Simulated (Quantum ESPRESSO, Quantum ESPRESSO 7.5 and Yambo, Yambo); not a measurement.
## A GW chain in Yambo: MoSeS (2H monolayer (Janus))

Wanted: ground state, empty states, screening and self-energy for MoSeS (2H monolayer (Janus)).

Calculated with Quantum ESPRESSO 7.5 and Yambo 5.3.0; PBE and many-body steps on it, plane waves.

**Experimental background.**

- Gap 1.755 eV: optical gap, A-exciton transition energy from PL; photoluminescence; 77 K; monolayer (exfoliated MoSe2 monolayer thermally sulfurized at 800 C) on SiO2/Si (“Lifetime of Excitons in Janus Monolayer MoSSe Prepared from Exfoliated MoSe2”, 2021, arxiv:2112.11211).

## 1. Set-up

The cell holds 3 atoms: 1 Mo, 1 S and 1 Se. Cell: a = 3.252 Å, b = 3.252 Å, c = 16.000 Å, α = 90.0°, β = 90.0°, γ = 120.0°. Vacuum lies along c.

Coordinates:

```cif
data_structure
_symmetry_space_group_name_H-M 'P 1'
_symmetry_Int_Tables_number 1
_cell_length_a 3.2521
_cell_length_b 3.2521
_cell_length_c 16.0000
_cell_angle_alpha 90.000
_cell_angle_beta 90.000
_cell_angle_gamma 120.000
_cell_volume 146.55
loop_
_atom_site_label
_atom_site_type_symbol
_atom_site_fract_x
_atom_site_fract_y
_atom_site_fract_z
_atom_site_occupancy
Mo1 Mo 0.33333 0.66667 0.50369 1
S2 S 0.66667 0.33333 0.59919 1
Se3 Se 0.66667 0.33333 0.39712 1
```

The structure was relaxed with PBE. The runs that relaxed it are not among those shown.

## 2. Ground state

This step: Quantum ESPRESSO 7.5; DFT, PBE, plane waves, norm-conserving pseudopotentials.

The ground-state density comes first.

Input file pw.in:

```
&control
  calculation = 'scf'
  prefix = 'x'
  outdir = 'o'
  pseudo_dir = 'pseudo'
/
&system
  ibrav = 0
  nat = 3
  ntyp = 3
  ecutwfc = 104.0
  nbnd = 27
  force_symmorphic = .true.
/
&electrons
  conv_thr = 1e-10
  electron_maxstep = 80
  mixing_beta = 0.5
/
ATOMIC_SPECIES
  Mo 95.95 Mo.upf
  S 32.06 S.upf
  Se 78.971 Se.upf
CELL_PARAMETERS angstrom
  3.2520934869 0.0000000003 0.0000000000
  -1.6260467437 2.8163955750 0.0000000000
  0.0000000000 0.0000000000 16.0000000000
ATOMIC_POSITIONS crystal
  Mo 0.3333333333 0.6666666667 0.5036921173
  S 0.6666666667 0.3333333333 0.5991880262
  Se 0.6666666667 0.3333333333 0.3971198565
K_POINTS automatic
  12 12 1 0 0 0
```

Launch:

```bash
$ OMP_NUM_THREADS=1 mpirun -n 8 pw.x -nk 8 -in pw.in > pw.out
```

Log:

```text
Program PWSCF v.7.5 starts

     This program is part of the open-source Quantum ESPRESSO suite
     for quantum simulation of materials; please cite
         "P. Giannozzi et al., J. Phys.:Condens. Matter 21 395502 (2009);
         "P. Giannozzi et al., J. Phys.:Condens. Matter 29 465901 (2017);
         "P. Giannozzi et al., J. Chem. Phys. 152 154105 (2020);
     in publications or presentations arising from this work. More details at
     Message from routine setup:
     using ibrav=0 with symmetry is DISCOURAGED, use correct ibrav instead

     G-vector sticks info

     bravais-lattice index     =            0
     lattice parameter (alat)  =       6.1456  a.u.
     unit-cell volume          =     988.9475 (a.u.)^3
     number of atoms/cell      =            3
     number of atomic types    =            3
     number of electrons       =        44.00
     number of Kohn-Sham states=           27
     kinetic-energy cutoff     =     104.0000  Ry
     charge density cutoff     =     416.0000  Ry
     scf convergence threshold =      1.0E-10
     mixing beta               =       0.5000
     number of iterations used =            8  plain     mixing
     Exchange-correlation= PBE
                           (   1   4   3   4   0   0   0)

     celldm(1)=   6.145566  celldm(2)=   0.000000  celldm(3)=   0.000000
     celldm(4)=   0.000000  celldm(5)=   0.000000  celldm(6)=   0.000000

     crystal axes: (cart. coord. in units of alat)
               a(1) = (   1.000000   0.000000   0.000000 )
               a(2) = (  -0.500000   0.866025   0.000000 )
               a(3) = (   0.000000   0.000000   4.919908 )

     reciprocal axes: (cart. coord. in units 2 pi/alat)
               b(1) = (  1.000000  0.577350 -0.000000 )
               b(2) = ( -0.000000  1.154701  0.000000 )
               b(3) = (  0.000000 -0.000000  0.203256 )
     Pseudo is Norm-conserving + core correction, Zval = 14.0
     Generated using ONCVPSP code by D. R. Hamann
     Using radial grid of 1640 points,  6 beta functions with:
     Pseudo is Norm-conserving + core correction, Zval =  6.0
     Generated using ONCVPSP code by D. R. Hamann
     Using radial grid of 1146 points,  6 beta functions with:
     Pseudo is Norm-conserving + core correction, Zval = 24.0
     Generated using ONCVPSP code by D. R. Hamann
     Using radial grid of 1214 points,  6 beta functions with:
     Mo               14.00    95.95000     Mo( 1.00)
     S                 6.00    32.06000     S ( 1.00)
     Se               24.00    78.97100     Se( 1.00)

      6 Sym. Ops. (no inversion) found

   Cartesian axes

     site n.     atom                  positions (alat units)
         1        Mo     tau(   1) = (  -0.0000000   0.5773503   2.4781188  )
         2        S      tau(   2) = (   0.5000000   0.2886751   2.9479498  )
         3        Se     tau(   3) = (   0.5000000   0.2886751   1.9537931  )

     number of k points=    19
                       cart. coord. in units 2pi/alat
        k(    1) = (   0.0000000   0.0000000   0.0000000), wk =   0.0138889
        k(    2) = (  -0.0000000   0.0962250   0.0000000), wk =   0.0833333
        k(    3) = (  -0.0000000   0.1924501   0.0000000), wk =   0.0833333
        k(    4) = (  -0.0000000   0.2886751   0.0000000), wk =   0.0833333
        k(    5) = (  -0.0000000   0.3849002   0.0000000), wk =   0.0833333
        k(    6) = (  -0.0000000   0.4811252   0.0000000), wk =   0.0833333
        k(    7) = (   0.0000000  -0.5773503   0.0000000), wk =   0.0416667
        k(    8) = (   0.0833333   0.1443376   0.0000000), wk =   0.0833333
        k(    9) = (   0.0833333   0.2405626   0.0000000), wk =   0.1666667
        k(   10) = (   0.0833333   0.3367877   0.0000000), wk =   0.1666667
     [... 7 further rows ...]
        k(   18) = (   0.2500000   0.5292377   0.0000000), wk =   0.1666667
        k(   19) = (   0.3333333   0.5773503   0.0000000), wk =   0.0277778

     Dense  grid:   141473 G-vectors     FFT dimensions: (  40,  40, 200)

     Initial potential from superposition of free atoms

     starting charge      43.9985, renormalised to      44.0000
     Starting wfcs are   27 randomized atomic wfcs

     per-process dynamical memory:   106.3 Mb

     Self-consistent Calculation

     iteration #  1     ecut=   104.00 Ry     beta= 0.50

     Threshold (ethr) on eigenvalues was too large:
     Diagonalizing with lowered threshold

     total energy              =    -839.16310609 Ry
     estimated scf accuracy    <       0.39899287 Ry

     iteration #  2     ecut=   104.00 Ry     beta= 0.50

     total energy              =    -839.07982088 Ry
     estimated scf accuracy    <       1.64911095 Ry

     iteration #  3     ecut=   104.00 Ry     beta= 0.50

     total energy              =    -839.32309507 Ry
     estimated scf accuracy    <       0.04635571 Ry

     iteration #  4     ecut=   104.00 Ry     beta= 0.50

     total energy              =    -839.32623985 Ry
     estimated scf accuracy    <       0.00281592 Ry

     iteration #  5     ecut=   104.00 Ry     beta= 0.50

     total energy              =    -839.32665898 Ry
     estimated scf accuracy    <       0.00276105 Ry

     iteration #  6     ecut=   104.00 Ry     beta= 0.50

     total energy              =    -839.32676776 Ry
     estimated scf accuracy    <       0.00053852 Ry

     iteration #  7     ecut=   104.00 Ry     beta= 0.50

     total energy              =    -839.32684092 Ry
     estimated scf accuracy    <       0.00000551 Ry

     iteration #  8     ecut=   104.00 Ry     beta= 0.50

     total energy              =    -839.32684256 Ry
     estimated scf accuracy    <       0.00000045 Ry

     iteration #  9     ecut=   104.00 Ry     beta= 0.50

     total energy              =    -839.32684266 Ry
     estimated scf accuracy    <       0.00000014 Ry

     iteration # 10     ecut=   104.00 Ry     beta= 0.50

     total energy              =    -839.32684269 Ry
     estimated scf accuracy    <       0.00000001 Ry

     iteration # 11     ecut=   104.00 Ry     beta= 0.50

     total energy              =    -839.32684269 Ry
     estimated scf accuracy    <          9.2E-10 Ry

     iteration # 12     ecut=   104.00 Ry     beta= 0.50

     End of self-consistent calculation

          k = 0.0000 0.0000 0.0000 ( 17583 PWs)   bands (ev):

  -206.5833-146.0844-146.0844-146.0279 -59.6954 -46.2792 -46.2792 -46.2296
   -46.2296 -46.2123 -33.8360 -33.6495 -33.6495 -13.0256 -11.7428  -4.2915
    -1.3015  -1.3015  -0.7310  -0.0412  -0.0412   1.1497   3.9510   3.9510
     4.2748   4.2748   5.7383

          k =-0.0000 0.0962 0.0000 ( 17629 PWs)   bands (ev):

  -206.5833-146.0844-146.0844-146.0279 -59.6935 -46.2792 -46.2789 -46.2298
   -46.2297 -46.2121 -33.8319 -33.6698 -33.6541 -12.9289 -11.6953  -4.1768
    -1.5634  -1.2257  -0.9553  -0.1733   0.0547   1.1126   3.7703   3.8995
     4.0382   4.2134   5.9125

          k =-0.0000 0.1925 0.0000 ( 17639 PWs)   bands (ev):

  -206.5833-146.0844-146.0844-146.0279 -59.6884 -46.2792 -46.2780 -46.2300
   -46.2298 -46.2116 -33.8206 -33.7250 -33.6668 -12.6526 -11.5604  -3.8782
    -2.1144  -1.4880  -1.0917  -0.3985   0.0265   0.9085   3.2739   3.7060
     3.7940   4.5061   6.3188

          k =-0.0000 0.2887 0.0000 ( 17659 PWs)   bands (ev):

     [... further k-points ...]

     highest occupied, lowest unoccupied level (ev):     1.1497    2.7094

!    total energy              =    -839.32684269 Ry
     estimated scf accuracy    <          2.8E-11 Ry

     The total energy is the sum of the following terms:
     one-electron contribution =   -2617.50512425 Ry
     hartree contribution      =    1277.51000132 Ry
     xc contribution           =     -84.68181249 Ry
     ewald contribution        =     585.35009273 Ry

     convergence has been achieved in  12 iterations

     XML data file, charge density, pseudopotentials, collected wavefunctions

=------------------------------------------------------------------------------=
   JOB DONE.
=------------------------------------------------------------------------------=
```

The job ended after 25 s (8 MPI ranks of Intel Xeon 6975P-C (Granite Rapids), shared host; peak memory 1.4 GiB; 3.3 min of CPU time).

Numbers from this step:

| Property | Result |
| --- | --- |
| total energy | -11419.6235 eV |
| gap | 1.560 eV |
| k of the valence top | 0, 0, 0 |
| k of the conduction bottom | 0.3333, 0.3333, 0 |
| least direct gap | 1.566 eV |

The gap is indirect, with the least direct gap 0.006 eV higher.

## 3. Empty states on the mesh, 6×6×1 mesh, 90 bands

The sums over transitions need many empty states on a uniform mesh; this step solves for them.

pw.in, as its differences from that of step 2:

```diff
@@ -1,3 +1,3 @@
 &control
-  calculation = 'scf'
+  calculation = 'nscf'
   prefix = 'x'
@@ -11,3 +11,3 @@
   ecutwfc = 104.0
-  nbnd = 27
+  nbnd = 90
   force_symmorphic = .true.
@@ -15,5 +15,6 @@
 &electrons
-  conv_thr = 1e-10
+  conv_thr = 1e-9
   electron_maxstep = 80
-  mixing_beta = 0.5
+  diago_full_acc = .true.
+  diago_thr_init = 5e-6
 /
@@ -32,2 +33,2 @@
 K_POINTS automatic
-  12 12 1 0 0 0
+  6 6 1 0 0 0
```

Launch:

```bash
$ OMP_NUM_THREADS=1 mpirun -n 8 pw.x -nk 4 -in pw.in > pw.out
```

Log:

```text
[banner, memory and clock lines left out]
Program PWSCF v.7.5 starts

     Atomic positions and unit cell read from directory:
     o/x.save/

     Message from routine setup:
     using ibrav=0 with symmetry is DISCOURAGED, use correct ibrav instead

     bravais-lattice index     =            0
     lattice parameter (alat)  =       6.1456  a.u.
     unit-cell volume          =     988.9475 (a.u.)^3
     number of atoms/cell      =            3
     number of atomic types    =            3
     number of electrons       =        44.00
     number of Kohn-Sham states=           90
     kinetic-energy cutoff     =     104.0000  Ry
     charge density cutoff     =     416.0000  Ry
     Exchange-correlation= PBE
                           (   1   4   3   4   0   0   0)

     celldm(1)=   6.145566  celldm(2)=   0.000000  celldm(3)=   0.000000
     celldm(4)=   0.000000  celldm(5)=   0.000000  celldm(6)=   0.000000

     crystal axes: (cart. coord. in units of alat)
               a(1) = (   1.000000   0.000000   0.000000 )
               a(2) = (  -0.500000   0.866025   0.000000 )
               a(3) = (   0.000000   0.000000   4.919908 )

     reciprocal axes: (cart. coord. in units 2 pi/alat)
               b(1) = (  1.000000  0.577350 -0.000000 )
               b(2) = ( -0.000000  1.154701  0.000000 )
               b(3) = (  0.000000 -0.000000  0.203256 )
     Pseudo is Norm-conserving + core correction, Zval = 14.0
     Generated using ONCVPSP code by D. R. Hamann
     Using radial grid of 1640 points,  6 beta functions with:
     Pseudo is Norm-conserving + core correction, Zval =  6.0
     Generated using ONCVPSP code by D. R. Hamann
     Using radial grid of 1146 points,  6 beta functions with:
     Pseudo is Norm-conserving + core correction, Zval = 24.0
     Generated using ONCVPSP code by D. R. Hamann
     Using radial grid of 1214 points,  6 beta functions with:
     Mo               14.00    95.95000     Mo( 1.00)
     S                 6.00    32.06000     S ( 1.00)
     Se               24.00    78.97100     Se( 1.00)

      6 Sym. Ops. (no inversion) found

   Cartesian axes

     site n.     atom                  positions (alat units)
         1        Mo     tau(   1) = (  -0.0000000   0.5773503   2.4781188  )
         2        S      tau(   2) = (   0.5000000   0.2886751   2.9479498  )
         3        Se     tau(   3) = (   0.5000000   0.2886751   1.9537931  )

     number of k points=     7
                       cart. coord. in units 2pi/alat
        k(    1) = (   0.0000000   0.0000000   0.0000000), wk =   0.0555556
        k(    2) = (  -0.0000000   0.1924501   0.0000000), wk =   0.3333333
        k(    3) = (  -0.0000000   0.3849002   0.0000000), wk =   0.3333333
        k(    4) = (   0.0000000  -0.5773503   0.0000000), wk =   0.1666667
        k(    5) = (   0.1666667   0.2886751   0.0000000), wk =   0.3333333
        k(    6) = (   0.1666667   0.4811252   0.0000000), wk =   0.6666667
        k(    7) = (   0.3333333   0.5773503   0.0000000), wk =   0.1111111

     Dense  grid:   141473 G-vectors     FFT dimensions: (  40,  40, 200)

     The potential is recalculated from file :
     o/x.save/charge-density

     Starting wfcs are   27 randomized atomic wfcs +   63 random wfcs

     Band Structure Calculation

     End of band structure calculation

          k = 0.0000 0.0000 0.0000 ( 17583 PWs)   bands (ev):

  -206.5832-146.0844-146.0844-146.0278 -59.6953 -46.2792 -46.2792 -46.2296
   -46.2296 -46.2122 -33.8360 -33.6494 -33.6494 -13.0256 -11.7428  -4.2915
    -1.3014  -1.3014  -0.7309  -0.0411  -0.0411   1.1497   3.9510   3.9510
     4.2748   4.2748   5.7383   6.5017   6.9868   7.8419   9.5346   9.9790
[...]
32.3722  32.6650

          k =-0.0000 0.1925 0.0000 ( 17639 PWs)   bands (ev):

  -206.5832-146.0844-146.0844-146.0278 -59.6883 -46.2792 -46.2779 -46.2300
[...]
33.3032  33.3640

          k =-0.0000 0.3849 0.0000 ( 17715 PWs)   bands (ev):

  -206.5832-146.0844-146.0844-146.0278 -59.6745 -46.2791 -46.2754 -46.2308
[...]
29.1361  29.3498  29.5534  30.2050  30.3670  30.7493  31.1311  31.7632
    31.9213  32.2677  33.1022  33.1455  33.7849  33.8730  33.8992  34.1932
    34.3499  34.9536

          k = 0.0000-0.5774 0.0000 ( 17688 PWs)   bands (ev):

     [... further k-points ...]

     highest occupied, lowest unoccupied level (ev):     1.1497    2.7094

     XML data file, pseudopotentials, collected wavefunctions
```

Wall time 12 s (8 MPI ranks); peak memory 1.1 GiB.

This step gave:

```yaml
gap: 1.560 eV
k_of_the_valence_top: 0, 0, 0
k_of_the_conduction_bottom: 0.3333, 0.3333, 0
least_direct_gap: 1.566 eV
k_points_computed: 7
lowest_point_of_the_top_converged_band_above_the_valence_top: 31.52 eV
```

On this mesh the gap is 1.560 eV.

[end of part 1 of 2]

[Paths, hosts, dates, memory and timing lines, banners, echoed tables and standing remarks are left out of the program output.]

[Logs are printed without paths, hosts, clocks, repeated set-up lines and the standing remarks that a program may print on its own settings, such as how far it seeks lower states.]

[Runs of the session that timed out or met a known fault of the program may be left out.]

[Hosts, paths, dates, database ids (printed as entryN), source tags and the programs' standing remarks are cut or masked in the printed files.]
